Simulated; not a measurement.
# Constrained screening of the on-site repulsion and Hund's exchange in the V t₂g shell of cubic SrVO₃

## Problem: the interaction left to the t₂g electrons

Cubic perovskite SrVO₃ is a metal with one electron per vanadium in three narrow t₂g bands. A Hubbard model of these bands needs a repulsion $U$ and a Hund exchange $J$ that are already screened by all the other electrons. Screening within the t₂g bands must be left out, because the model itself will supply it. Constrained RPA does this by omitting the transitions inside the target bands from the dielectric function $\varepsilon_r$.

The table gives the bare interactions, the long-wave limit of the constrained screening and the data for a simple model of its dependence on wavenumber.

| quantity | symbol | value | unit | origin |
| --- | --- | --- | --- | --- |
| volume of the cell | $V$ | 56.66 | Å³ | from the cell |
| valence electrons in the cell: 1 Sr × 2 + 1 V × 5 + 3 O × 6 | $N$ | 25 | – | counted from the periodic table |
| bare on-site repulsion, mean over the orbitals of the metal shell | $V_0$ | 16.15 | eV | computed [1] |
| bare Hund exchange | $J_0$ | 0.557 | eV | computed [1] |
| long-wave limit of the constrained inverse dielectric function | $\varepsilon_r^{-1}(0)$ | 0.170 | – | computed [1] |

[1] Computed: unnamed code, constrained RPA on PBEsol, plane waves, PAW.

Constants: $\hbar^2/2m_0$ = 3.81 eV Å²; $e^2/4\pi\varepsilon_0$ = 14.4 eV Å; $a_B$ = 0.52918 Å.

(a) Express the static $U$ as an integral over wavenumbers, and find the width of a Gaussian orbital density that reproduces $V_0$.

(b) Estimate $U$ by applying the long-wave screening at every wavenumber.

(c) Repeat the estimate for a homogeneous medium whose screening fades with wavenumber.

(d) Estimate the screened $J$, and explain why it keeps much more of its bare value than $U$ does.

## The orbital as a distribution of wavenumbers

The starting point is

$$U=\langle\phi\phi|\varepsilon_r^{-1}v|\phi\phi\rangle ,$$

where $v$ is the Coulomb interaction and $|\phi|^2$ the orbital density. Two approximations make it tractable. The medium is taken as homogeneous and isotropic, so that $\varepsilon_r$ depends only on $q$, and the density is taken as a spherical Gaussian with $|f(q)|^2=e^{-\sigma^2q^2}$. In three dimensions the factor $q^2$ of the volume element cancels the $1/q^2$ of the Coulomb interaction. With $e^2$ short for $e^2/4\pi\varepsilon_0$,

$$U=\frac{2e^2}{\pi}\int_0^\infty e^{-\sigma^2q^2}\,\varepsilon_r^{-1}(q)\,dq .$$

Without screening this becomes $V_0=e^2/(\sqrt\pi\,\sigma)$, hence

$$\sigma=\frac{e^2}{\sqrt\pi\,V_0}=\frac{14.4\ \text{eV Å}}{\sqrt\pi\times16.15\ \text{eV}}=0.5031\ \text{Å}.$$

So compact a density contains wavenumbers up to a few Å⁻¹, far from the long-wave limit.

## Long-wave screening at every wavenumber

The long-wave dielectric constant is

$$\varepsilon_r(0)=\frac{1}{0.170}=5.88 .$$

If it held at all $q$, it could be taken out of the integral:

$$U^{(0)}=V_0\,\varepsilon_r^{-1}(0)=16.15\ \text{eV}\times0.170=2.75\ \text{eV}.$$

In a homogeneous medium $\varepsilon_r^{-1}(q)$ rises from its long-wave value to one, so this is a lower bound there. In a crystal the bound is not guaranteed.

## Screening that fades at short distance

An interpolation between known limits describes the rise:

$$\varepsilon(q)=1+\left[\frac{1}{\varepsilon_r(0)-1}+\frac{q^2}{q_{TF}^2}+\left(\frac{\hbar^2q^2/2m_0}{\hbar\omega_p}\right)^2\right]^{-1}.$$

The first term in the bracket fixes the long-wave value, the second has the Thomas-Fermi form, and the third gives the response of nearly free electrons at large $q$. The last two need the mean valence-electron density,

$$n=\frac{N}{V}=\frac{25}{56.66\ \text{Å}^3}=0.4412\ \text{Å}^{-3}.$$

The plasma energy follows from $8\pi n=11.09\ \text{Å}^{-3}$:

$$\hbar\omega_p=\sqrt{8\pi n\,e^2\,\frac{\hbar^2}{2m_0}}=\sqrt{11.09\times14.4\times3.81}\ \text{eV}=24.67\ \text{eV}.$$

With $3\pi^2n=13.06\ \text{Å}^{-3}$ and $\pi a_B=1.662\ \text{Å}$, the Thomas-Fermi wavenumber is

$$q_{TF}=\sqrt{\frac{4(3\pi^2n)^{1/3}}{\pi a_B}}=\sqrt{\frac{4\times13.06^{1/3}}{1.662}}\ \text{Å}^{-1}=2.380\ \text{Å}^{-1}.$$

For the integral, the range from 0 to 5 Å⁻¹ is cut into ten intervals of 0.5 Å⁻¹, and both factors are evaluated at the centre of each.

form factor and single-pole inverse dielectric function at the centres of intervals of 0.5 1/Å (from the two formulas):

| q (1/Å) | exp(−σ²q²) | 1/ε(q) | product |
| --- | --- | --- | --- |
| 0.25 | 0.984 | 0.178 | 0.175 |
| 0.75 | 0.867 | 0.238 | 0.206 |
| 1.25 | 0.673 | 0.350 | 0.236 |
| 1.75 | 0.461 | 0.492 | 0.227 |
| 2.25 | 0.278 | 0.631 | 0.175 |
| 2.75 | 0.147 | 0.744 | 0.110 |
| 3.25 | 0.0690 | 0.825 | 0.0569 |
| 3.75 | 0.0285 | 0.881 | 0.0251 |
| 4.25 | 0.0103 | 0.918 | 0.00949 |
| 4.75 | 0.00331 | 0.942 | 0.00312 |

The last column adds up to 1.22. Multiplication by the interval width and the prefactor gives

$$U^{(1)}=\frac{2\times14.4\ \text{eV Å}}{\pi}\times1.22\times0.5\ \text{Å}^{-1}=5.59\ \text{eV}.$$

Adding the second column instead, which amounts to switching the screening off, returns $V_0$ within the rounding.

## Exchange as an interaction without net charge

Hund's $J$ is the interaction of the overlap density $\phi_m\phi_{m'}$ of two different t₂g orbitals with itself. The orbitals are orthogonal, so this density has no net charge and its form factor vanishes at $q=0$. The long waves, where screening is strongest, therefore contribute almost nothing.

For a multipole of order $l$, the form factor starts as $q^l$. With the same Gaussian cut-off, $|f|^2\propto q^{2l}e^{-\sigma^2q^2}$, which peaks at $q=\sqrt l/\sigma$. The unit of this scale is

$$q_J=\frac1\sigma=\frac{1}{0.5031\ \text{Å}}=1.99\ \text{Å}^{-1}.$$

Both orbitals are even under inversion about vanadium, so their product has no dipole. For d orbitals, $l=2$ and $l=4$ remain, with peaks at $\sqrt2\,q_J$ and $2q_J$. The estimate takes the upper one, $2q_J=3.98\ \text{Å}^{-1}$. There the first two terms of the bracket sum to 3.001. In the third, the kinetic energy is 60.35 eV, its ratio to $\hbar\omega_p$ is 2.446, and the square is 5.985. Thus

$$J^{(1)}=\frac{J_0}{\varepsilon(2q_J)}=\frac{0.557\ \text{eV}}{1+1/(3.001+5.985)}=0.50\ \text{eV}.$$

| step | symbol | value | unit |
| --- | --- | --- | --- |
| valence-electron density | $n$ | 0.4412 | 1/Å³ |
| free-electron plasma energy | $\hbar\omega_p$ | 24.67 | eV |
| width parameter of the orbital | $\sigma$ | 0.5031 | Å |
| long-wave dielectric constant | $\varepsilon_r(0)$ | 5.88 | – |
| simple division | $U^{(0)}$ | 2.75 | eV |
| Thomas-Fermi wavenumber | $q_{TF}$ | 2.380 | 1/Å |
| sum of the products | $\sum$ | 1.22 | – |
| homogeneous model | $U^{(1)}$ | 5.59 | eV |
| wavenumber at which q²exp(−σ²q²) peaks | $q_J$ | 1.99 | 1/Å |
| J screened by the model at twice that wavenumber | $J^{(1)}$ | 0.50 | eV |

## Screening charge on the vanadium itself

The references are the static $U$ and $J$ computed by constrained RPA on PBEsol. The bare interactions and $\varepsilon_r^{-1}(0)$ come from the same calculation, so the comparison tests only how the screening is carried to short distances.

| quantity | by hand | reference | unit | hand value less reference |
| --- | --- | --- | --- | --- |
| simple division, against the constrained-RPA U | 2.75 | 3.23 (a) | eV | −0.480 (−14.9 %) |
| homogeneous model, against the same | 5.59 | 3.23 (a) | eV | +2.36 (+73 %) |
| J, against the constrained-RPA J | 0.50 | 0.41 (a) | eV | +0.0900 (+22 %) |

(a) Full calculation, as in [1].

The computed repulsion falls from 16.15 to 3.23 eV, one fifth of its bare value, while $J$ keeps about three quarters.

Simple division comes within 15 % of the computed $U$ because two errors nearly cancel. It ignores the fading of screening with $q$, which raises $U$ by 2.84 eV in the model. It also ignores that the crystal is not homogeneous. The orbital probably sits where the crystal is more polarisable than on average, which lowers $U$. The homogeneous model corrects only the first error and ends 2.36 eV too high.

A higher electron density near vanadium can explain only part of that excess. Around $q=1.25\ \text{Å}^{-1}$, where the products in the table are largest, the Thomas-Fermi term is about 0.3, against about 0.2 for the long-wave term. Since $q_{TF}^2\propto n^{1/3}$, even a tenfold density lowers it only to about 0.1, and the screening would still fade noticeably. This points to a strong local polarisability as well, although the Gaussian density and the interpolation bring errors of their own, which the comparison does not separate from it. The O 2p bands contain V d character, and transitions from them into empty d states move charge on the vanadium atom itself.

For $J$, the choice of wavenumber explains part of the miss. The computed ratio $J/J_0$ is 0.74, and the table gives 0.744 for $1/\varepsilon$ at 2.75 Å⁻¹, close to the quadrupole peak at $\sqrt2\,q_J$. Taking the $l=4$ peak for the whole overlap density thus screens $J$ too little. The quadrupole value would close the gap only if the density had no $l=4$ part. It does have one, and at the $l=4$ peak the model keeps 0.50/0.557 = 0.90 of $J_0$. Any mixture of the two values therefore leaves $J$ above the computed one. Local polarisability, which would lower $J$ further, may supply the rest. How the miss divides between the two causes stays open, because the estimate does not give the shares of the two multipoles.

The resulting $U$ and $J$ belong to this set of t₂g orbitals and this energy window, and should not be carried over to a model that also contains the O 2p bands. They are also static values: above the plasmon energy the other electrons can no longer follow, and $U$ rises towards $V_0$.

## The next calculation

The next step is constrained RPA on quasiparticle bands from a GW calculation. PBEsol tends to place the O 2p bands too close below the t₂g bands, which makes the transitions between them too easy. A larger separation should weaken the screening and raise $U$. It should raise $J$ as well, but by a smaller fraction, because $J$ is screened less to begin with.

Measured cost: 1.9 min on 4 threads of Arm Neoverse V2, shared host (SCF and constrained RPA, PBEsol, SrVO3, 5 atoms, k-mesh 6×6×6, cutoff 420 eV, screening k-mesh 6×6×6).

[Starting structures of one or more of these runs were taken from the Crystallography Open Database.]
